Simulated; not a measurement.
# Quasiparticle gap of Te2Mo (layers cut from the bulk crystal)

Wanted: the gap of Te2Mo (layers cut from the bulk crystal) with a many-body correction, and the time that it takes.

Program: an electronic-structure code. Level of theory: PBEsol, then G0W0 on it, plane waves, PAW. Results are calculated unless marked as measured.

**1. The starting structure**

The cell holds 9 atoms: 6 Te and 3 Mo. Cell: a = 3.518 Å, b = 3.518 Å, c = 62.400 Å, α = 90.0°, β = 90.0°, γ = 120.0°. It derives from Te2Mo. Regions: layer 1, 3 atoms (2 Te and 1 Mo); layer 2, 3 atoms (2 Te and 1 Mo); layer 3, 3 atoms (2 Te and 1 Mo). Vacuum lies along c.

The start is a generated structure, not a measured one. At the settings of the band run the largest force is still 0.12 eV/Å. Spin-orbit coupling is left out unless a step names it. The Coulomb interaction is cut off across the vacuum.

The logs state that the PAW files were generated under PBE.

**2. Relaxing the structure**

The structure is relaxed first.

This step: DFT, PBEsol-D3(BJ), plane waves, PAW; PAW set soft_1.

Contents of input.yaml:

```yaml
crystal:
  lattice:
    - [3.5182, 0.0, 0.0]
    - [-1.7591, 3.0468505756, 0.0]
    - [0.0, 0.0, 62.4]
  atoms:
    - { symbol: Te, position: [0.33333333, 0.66666667, 0.3591443225] }
    - { symbol: Mo, position: [0.66666667, 0.33333333, 0.388032051] }
    - { symbol: Te, position: [0.33333333, 0.66666667, 0.4169197795] }
    - { symbol: Te, position: [0.66666667, 0.33333333, 0.4711122715] }
    - { symbol: Mo, position: [0.33333333, 0.66666667, 0.5] }
    - { symbol: Te, position: [0.66666667, 0.33333333, 0.5288877285] }
    - { symbol: Te, position: [0.33333333, 0.66666667, 0.5830802205] }
    - { symbol: Mo, position: [0.66666667, 0.33333333, 0.611967949] }
    - { symbol: Te, position: [0.33333333, 0.66666667, 0.6408556775] }
  periodic: [true, true, false]
kpoints:
  mp_grid: { grid: [9, 9, 1] }
hamiltonian:
  xc: pbesol
  dispersion: d3bj
  pseudopotentials: { kind: paw, paw: { folder: soft_1 }, xc_functional: pbe }
scf:
  occupations: { method: fermi_dirac, width: 0.02 }
relax:
  f_tol: 0.01
  max_steps: 100
  cell: {}
output:
  write_density: true
  write_potential: true
  elf: true
  volumetric_format: npy
```

Started as:

```bash
$ dft run input.yaml --threads 2 --pin off --max-ram 73728MiB --backend cuda --events-out ev --progress --plain --runs-dir out --devices 1 --max-vram 13GiB
```

Numbers of over 12 decimals in the logs are rounded to 6 here.

What it wrote:

```text
GPUs: using 1 of 1 available (devices: 1).
Engine: dft, x86_64-unknown-linux-gnu
Pseudopotentials: kind: paw
Pseudopotential: Te, paw, valence charge 16, recommended cutoff 420 eV (normal), soft_1/Te.paw
Pseudopotential: Mo, paw, valence charge 14, recommended cutoff 420 eV (normal), soft_1/Mo.paw
Functional definition: PBEsol
  exchange = pbesol_x
  correlation = pbesol_c
device memory: the entry about to start is reckoned to put 4.4 GiB on a device that reports 50.7 GiB free (of which the cap on the GPU budget leaves the run 13.0 GiB)
GPU FFT provider: cuFFT
GPU libraries: cuBLAS 13.8.2, cuFFT 12.4.0, cuSOLVER 12.3.4
Crystal: 9 atoms, lattice volume = 668.892 Å³
Basis set: ecut = 420 eV, 12995 PW (Γ), exchange–correlation on 48×48×864 points (8 copies of the dense FFT grid, shifted against one another)
Bands: 83, of which v1, the nominal top of the filled ones, is band 69 counted from 1 (68 counted from 0)
Symmetry: 12 space group operations
Space group: P-6m2 (ITA 187), of the structure as read, at distance tolerance 8.7e-5 Å
k-points: 12 of 81 (time reversal used)
Non-local potential: Te, projectors of the file, l = 0: 2, l = 1: 2, l = 2: 2, l = 3: 1
Non-local potential: Mo, projectors of the file, l = 0: 3, l = 1: 2, l = 2: 2, l = 3: 1
PAW form: soft (Blöchl's): semilocal exchange-correlation on the pseudo side does not see the compensation charge
PAW frozen core: Te, regenerated for the run's functional, and the local potential with it (the file was generated under x = pbe(κ = 0.804, μ = 0.219515), c = pbe(β = 0.066725))
PAW frozen core: Mo, regenerated for the run's functional, and the local potential with it (the file was generated under x = pbe(κ = 0.804, μ = 0.219515), c = pbe(β = 0.066725))
PAW one-centre angular grid: Te, 590 points (default); XC on 64 Gauss nodes
PAW one-centre angular grid: Mo, 590 points (default); XC on 64 Gauss nodes
Initial density: superposition of atomic densities (neutral atoms: chi_scale 0, normalization atom)
Initial wavefunctions: pseudopotential atomic-orbital guess
GPU buffer pool allocated for 248832 grid points (all kernels)
GPU transforms: local potential and band sums: pruned to the plane-wave sphere, on 24×24×432
Functional: x = pbesol(κ = 0.804, μ = 0.123457), c = pbesol(β = 0.046)
SCF iter   1: F=—  HF=-56110.896886 eV  |F-HF|=—  |Δ(HF+E_count)|=         —  Δρ=2.97e-2  dr2=7.93e0  ethr=3.10e-3  ⟨swp⟩=15.8  Hψ=6446  notcnv=0  defer=3
preconditioner: auto → Resta (q_TF=auto, 2.097 Å⁻¹)  ε∞=2.9  [insulator: Δε(μ)=0.932 eV  Ē_g=7.583 eV  σ=0.020 eV  W_gap=1.00  n_scr=82 (ndim 8)  ℏωp=10.6 eV  f_vac=0.654  D(μ)=0.00/eV (n_scr^D=0)  ε∞_Penn≈2.9  vacuum switching on, ρ_ref=4.2e-3 e/Å³]
SCF iter   2: F=—  HF=-56109.492373 eV  |F-HF|=—  |Δ(HF+E_count)|=    1.40e0  Δρ=1.56e-2  dr2=6.32e0  ethr=3.10e-3  ⟨swp⟩=4.1  Hψ=2136  notcnv=0  defer=72
SCF iter   3: F=—  HF=-56108.876690 eV  |F-HF|=—  |Δ(HF+E_count)|=   6.16e-1  Δρ=1.04e-2  dr2=9.91e-1  ethr=3.10e-3  ⟨swp⟩=3.4  Hψ=1506  notcnv=0  defer=72
SCF iter   4: F=—  HF=-56108.720715 eV  |F-HF|=—  |Δ(HF+E_count)|=   1.56e-1  Δρ=4.22e-3  dr2=1.38e-1  ethr=7.18e-4  ⟨swp⟩=2.7  Hψ=1520  notcnv=0  defer=72
SCF iter   5: F=—  HF=-56108.702600 eV  |F-HF|=—  |Δ(HF+E_count)|=   1.81e-2  Δρ=8.53e-4  dr2=1.13e-2  ethr=9.99e-5  ⟨swp⟩=3.2  Hψ=1898  notcnv=0  defer=72
SCF iter   6: F=—  HF=-56108.702167 eV  |F-HF|=—  |Δ(HF+E_count)|=   4.32e-4  Δρ=4.94e-4  dr2=3.84e-3  ethr=8.22e-6  ⟨swp⟩=3.3  Hψ=1761  notcnv=0  defer=72
SCF iter   7: F=—  HF=-56108.702291 eV  |F-HF|=—  |Δ(HF+E_count)|=   1.23e-4  Δρ=1.71e-4  dr2=3.42e-4  ethr=2.79e-6  ⟨swp⟩=3.1  Hψ=1341  notcnv=0  defer=72
SCF iter   8: F=—  HF=-56108.701314 eV  |F-HF|=—  |Δ(HF+E_count)|=   9.77e-4  Δρ=1.44e-4  dr2=1.89e-3  ethr=2.48e-7  ⟨swp⟩=3.7  Hψ=1663  notcnv=0  defer=72
SCF iter   9: F=—  HF=-56108.701520 eV  |F-HF|=—  |Δ(HF+E_count)|=   2.06e-4  Δρ=5.94e-5  dr2=1.45e-4  ethr=2.48e-7  ⟨swp⟩=2.8  Hψ=1347  notcnv=0  defer=72
SCF iter  10: F=—  HF=-56108.701197 eV  |F-HF|=—  |Δ(HF+E_count)|=   3.22e-4  Δρ=1.90e-5  dr2=6.04e-6  ethr=1.05e-7  ⟨swp⟩=2.6  Hψ=1267  notcnv=0  defer=72
SCF iter  11: F=—  HF=-56108.702147 eV  |F-HF|=—  |Δ(HF+E_count)|=   9.49e-4  Δρ=7.61e-6  dr2=7.32e-7  ethr=4.38e-9  ⟨swp⟩=3.5  Hψ=1997  notcnv=0  defer=72
SCF iter  12: F=—  HF=-56108.702147 eV  |F-HF|=—  |Δ(HF+E_count)|=   9.77e-8  Δρ=5.72e-6  dr2=5.41e-7  ethr=5.30e-10  ⟨swp⟩=3.3  Hψ=1652  notcnv=0  defer=72
SCF iter  13: F=-56108.702147 eV  HF=-56108.702147 eV  |F-HF|=2.22e-8  |Δ(HF+E_count)|=   6.18e-8  Δρ=9.96e-7  dr2=2.45e-8  ethr=7.25e-11  ⟨swp⟩=14.2  Hψ=10035  notcnv=0
SCF 1 converged in 13 iterations: F = -56108.702147 eV  dr2 = 2.45e-8
  greatest PAW one-centre occupation: 0.998 electrons in one spin orbital (limit 2), on the Mo atom at site 7 (counted from 0), in its partial waves of l = 0
relax step   1: F+E_penalty+E_count = -56108.70214652 eV  Δ(F+E_penalty+E_count) = +0.000e0 eV  max|allowed force component| = 2.500e-1 eV/Å  Δτ_max = 0.0000 Å  P = -9.271 N/m  Ω = 668.892 Å³  fix = [c, alpha, beta]  reactions: c +0.000 N/m  (13 SCF iters, dr2 threshold 1.00e-7 eV, accepted)
[...]
relax step   2: F+E_penalty+E_count = -56108.81736437 eV  Δ(F+E_penalty+E_count) = -1.152e-1 eV  max|allowed force component| = 2.016e-1 eV/Å  Δτ_max = 0.1971 Å  P = +8.499 N/m  Ω = 611.546 Å³  energy of the carried Pulay correction = +4.548e-3 eV  fix = [c, alpha, beta]  reactions: c +0.000 N/m  (10 SCF iters, dr2 threshold 9.00e-7 eV, accepted)
[...]
relax step   3: F+E_penalty+E_count = -56108.93361056 eV  Δ(F+E_penalty+E_count) = -1.162e-1 eV  max|allowed force component| = 1.161e-1 eV/Å  Δτ_max = 0.1908 Å  P = -0.876 N/m  Ω = 639.699 Å³  energy of the carried Pulay correction = +2.230e-3 eV  fix = [c, alpha, beta]  reactions: c +0.000 N/m  (10 SCF iters, dr2 threshold 9.00e-7 eV, accepted)
[...]
relax step   4: F+E_penalty+E_count = -56108.93641841 eV  Δ(F+E_penalty+E_count) = -2.808e-3 eV  max|allowed force component| = 1.162e-2 eV/Å  Δτ_max = 0.0170 Å  P = +0.045 N/m  Ω = 638.646 Å³  energy of the carried Pulay correction = +2.314e-3 eV  fix = [c, alpha, beta]  reactions: c +0.000 N/m  (6 SCF iters, dr2 threshold 8.43e-7 eV, accepted)
[...]
relax step   5: F+E_penalty+E_count = -56108.93647150 eV  Δ(F+E_penalty+E_count) = -5.310e-5 eV  max|allowed force component| = 1.310e-3 eV/Å  Δτ_max = 0.0055 Å  P = +0.001 N/m  Ω = 638.582 Å³  energy of the carried Pulay correction = +2.319e-3 eV  fix = [c, alpha, beta]  reactions: c +0.000 N/m  (8 SCF iters, dr2 threshold 8.44e-9 eV, accepted)
[...]
relax step   6: F+E_penalty+E_count = -56108.93420622 eV  Δ(F+E_penalty+E_count) = +2.265e-3 eV  max|allowed force component| = 1.289e-3 eV/Å  Δτ_max = 0.0000 Å  P = -0.003 N/m  Ω = 638.582 Å³  fix = [c, alpha, beta]  reactions: c +0.000 N/m  stress off target by 3.30e-3 N/m on what of the cell is left free  SCF on the basis re-selected at this cell (its energy is not comparable with the rows above)  (8 SCF iters)
basis re-selected at this cell: Δ(F+E_penalty+E_count) = +2.265e-3 eV, ΔP = -0.004 N/m vs the last step (what re-selecting the basis moved, of the pressure what is left beyond the Pulay correction that the steps carried, after the strain that the cell walked since its last selection, with what the two solves' SCF thresholds leave and, on support functions, any second-order correction that the steps lacked; it is no m [...]
WARN: The output density's exchange-correlation potential varies sharply where the density is thin. Do not read a vacuum level from v_tot or v_xc, or from such a field of the output density. On a cell that repeats whose density bears no net charge and no dipole along the vacuum's axis use v_es (v_loc + v_h of the components); under efield.dipole_correction with no amplitude use v_es + v_field, which holds any externa [...]
SCF converged after 8 iterations
Free energy (F): -56108.934206 eV
Harris-Foulkes:  -56108.934206 eV  (|F-HF|=4.66e-10)
Internal energy: -56108.934206 eV  (E = F + TS)
E sigma→0 (E₀):  -56108.934206 eV
Fermi energy:    -4.267335 eV
--- Per-component energies (eV) ---
  E_band       = -4089.456173
  E_kinetic    = 2316.154132
  E_local      = -1537195.099681  (includes V_loc(G=0)·N_el)
  E_nonlocal   = 868.534232
  E_hartree    = 767033.249212
  E_xc         = -1260.134394
  E_vxc        = -1276.330923  (∫ρ·V_xc dr)
  E_paw        = -37030.563739  (= ΣΔE_a)
  E_vpaw       = -2869.211833  (= ΣTr[D̂ρ^β])
  E_aug_tail   = 0.000664  (compensation charges beyond the density's cutoff)
  E_ewald      = 749160.501769
  E_disp       = -4.453168  (pairwise vdW)
  E_core_change = 2.876767  (= ΣΔE_core)
  E_smearing   = -0.000000  (= −TS)
  E_closure    = -0.000000  (closes the sum)
  Σ components = -56108.934206   (vs F -56108.934206, Δ=0.00e0)
--- Forces (eV/Å), atoms counted from 1 ---
  atom   1  Te     0.00000000     0.00000000    -0.00030018
  atom   2  Mo    -0.00000000    -0.00000000    -0.00128877
  atom   3  Te     0.00000000     0.00000000    -0.00014881
  atom   4  Te    -0.00000000    -0.00000000    -0.00022286
  atom   5  Mo     0.00000000     0.00000000     0.00000000
  atom   6  Te    -0.00000000    -0.00000000     0.00022286
  atom   7  Te     0.00000000     0.00000000     0.00014881
  atom   8  Mo    -0.00000000    -0.00000000     0.00128877
  atom   9  Te     0.00000000     0.00000000     0.00030018
  max |Σ_I F_I| component: 9.25e-18 eV/Å
--- 2D stress c σ (N/m, compression-positive) ---
       -0.003297      -0.000000      -0.000000
       -0.000000      -0.003297       0.000000
        0.000000       0.000000       0.000000
  P = ½ c Tr σ = -0.0033 N/m
--- Band table (eV; the first three rows and the last of 12) ---
  k-point 0: bands = [... 65 lower, -5.6291, -5.6291, -4.5835, -4.5806, -1.6261, -1.6261, -1.5602, -1.5602, ... 10 higher]
  k-point 1: bands = [... 65 lower, -5.6027, -5.6005, -4.7784, -4.6229, -2.2100, -2.1954, -2.1190, -2.1167, ... 10 higher]
  k-point 2: bands = [... 65 lower, -5.8196, -5.7942, -5.5342, -5.4120, -3.2775, -3.1314, -2.9161, -2.6202, ... 10 higher]
  k-point 11: bands = [... 65 lower, -6.6094, -5.0966, -4.9492, -4.7823, -3.6868, -3.5547, -3.5521, -3.5396, ... 10 higher]
  the weakly bound empty levels are not read free of the cell's end (no_gap_told)
--- Relaxed structure (5 steps of the walk, 5 accepted, 1 SCFs on fresh bases) ---
  F+E_penalty+E_count = -56108.93420622 eV   max|allowed force component| = 1.289e-3 eV/Å   (the final SCF, on the basis selected at the relaxed cell)
  cell:  # Å, volume = 638.5818 Å³
    - [3.437563, 0.0, 0.0]
    - [-1.718781, 2.977017, 0.0]
    - [0.0, 0.0, 62.4]
  atoms:
    - { symbol: Te, position: [0.333333, 0.666667, 0.364078] }
    - { symbol: Mo, position: [0.666667, 0.333333, 0.393159] }
    - { symbol: Te, position: [0.333333, 0.666667, 0.422302] }
    - { symbol: Te, position: [0.666667, 0.333333, 0.470925] }
    - { symbol: Mo, position: [0.333333, 0.666667, 0.5] }
    - { symbol: Te, position: [0.666667, 0.333333, 0.529075] }
    - { symbol: Te, position: [0.333333, 0.666667, 0.577698] }
    - { symbol: Mo, position: [0.666667, 0.333333, 0.606841] }
    - { symbol: Te, position: [0.333333, 0.666667, 0.635922] }
```

It took 15 s on 1 × NVIDIA H100 80GB HBM3 (shared by 6 runs) with 2 threads of AMD EPYC 7R13 (Zen 3), shared host; peak memory 1.1 GiB; 16 s of CPU time.

Step by step:

```
step  energy less that of the first step (eV)  largest force component (eV/Å)  volume (Å³)
   1                                   0.0000                          0.2500       668.89
   2                                  -0.1152                          0.2016       611.55
   3                                  -0.2315                          0.1161       639.70
   4                                  -0.2343                          0.0116       638.65
   5                                  -0.2343                          0.0013       638.58
  6*                                  -0.2321                          0.0013       638.58
```

Relaxation steps marked * repeat the geometry before them on a plane-wave basis chosen anew for their cell, so energy and pressure can jump there.

The run keeps the 12 symmetry operations that it works with, so distortions that break them were not tested.

```
cell as run  before  after  change
      a (Å)   3.518  3.438  -2.3 %
      b (Å)   3.518  3.438  -2.3 %
```

The atoms that moved most (Å, along periodic axes as changes of fractional coordinates times the final cell, across vacuum about the mean position):

```
atom     dx     dy      dz  length
 Te3  0.000  0.000   0.336   0.336
 Te7  0.000  0.000  -0.336   0.336
 Mo2  0.000  0.000   0.320   0.320
 Mo8  0.000  0.000  -0.320   0.320
 Te1  0.000  0.000   0.308   0.308
 Te9  0.000  0.000  -0.308   0.308
 Te6  0.000  0.000   0.012   0.012
 Te4  0.000  0.000  -0.012   0.012
```

The program's warnings for this run: band table not solved further; xc potential rough in thin density.

(Part 1 of 3 ends here.)

[Paths, hosts, dates, memory and timing lines, banners, echoed tables and standing remarks are left out of the program output.]

[Logs are printed without paths, hosts, clocks, repeated set-up lines and the standing remarks that a program may print on its own settings, such as how far it seeks lower states.]

[Runs of the session that timed out or met a known fault of the program may be left out.]

[Cells called generated may have been cut or substituted from an entry of the Crystallography Open Database or the Materials Project.]

[Hosts, paths, dates, database ids (printed as entryN), source tags and the programs' standing remarks are cut or masked in the printed files.]
